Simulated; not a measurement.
Computed results, one entry a study.

C sheet: optical absorption. The cell holds 2 atoms: 2 C. Its edges and angles: a = 2.466 Å, b = 2.466 Å, c = 15.000 Å, α = 90.0°, β = 90.0°, γ = 60.0°. It derives from C. One layer cut from layered C. Vacuum lies along c. The calculation used DFT, PBE, plane-wave PAW, default files, scalar-relativistic, independent-particle optical response without local fields (and 2 further levels or steps), with response mesh 36×36×1, line width 0.1 eV, carrier damping 0.1 eV, cutoff 420 eV, Fermi-Dirac occupations, smearing width 0.05 eV, geometry relaxed in one of its runs. The gap on the path is 0 eV, the strongest absorbance peak is 13.8 eV and the peak absorbance is 22.7 %. It took 3 runs, 13 s in all on 4 threads of Arm Neoverse V2, shared host (the runs of this entry). At this level (PBE, independent particles) the C sheet is metallic or nearly so and absorbs 3.1 % of green light at normal incidence. In the base run the highest peak of the absorbance, the carriers’ rise at the lowest energies apart, is 22.7 % of normally incident light, at 13.80 eV (E ∥ x, up to 15 eV). Values taken over the cell's volume include its vacuum. The program's warnings: optics band completion, optics on partly filled bands and structure snapped to symmetry. The bands touch at points that the ground state's mesh misses, so this is a semimetal, and its carriers come from the smearing. The Fermi-Dirac width of 0.05 eV acts as an electron temperature of 580 K in the carriers' term. The carriers' damping of 0.1 eV is typed, not computed; it shapes the response at the lowest energies.

```xyz
2
Lattice="2.4664 0.0000 0.0000 1.2332 2.1360 0.0000 0.0000 0.0000 15.0000" Properties=species:S:1:pos:R:3
C     0.0000    0.0000    7.5000
C     2.4664    1.4240    7.5000
```

[Logs are printed without paths, hosts, clocks, repeated set-up lines and the standing remarks that a program may print on its own settings, such as how far it seeks lower states.]

[Hosts, paths, dates, database ids (printed as entryN), source tags and the programs' standing remarks are cut or masked in the printed files.]
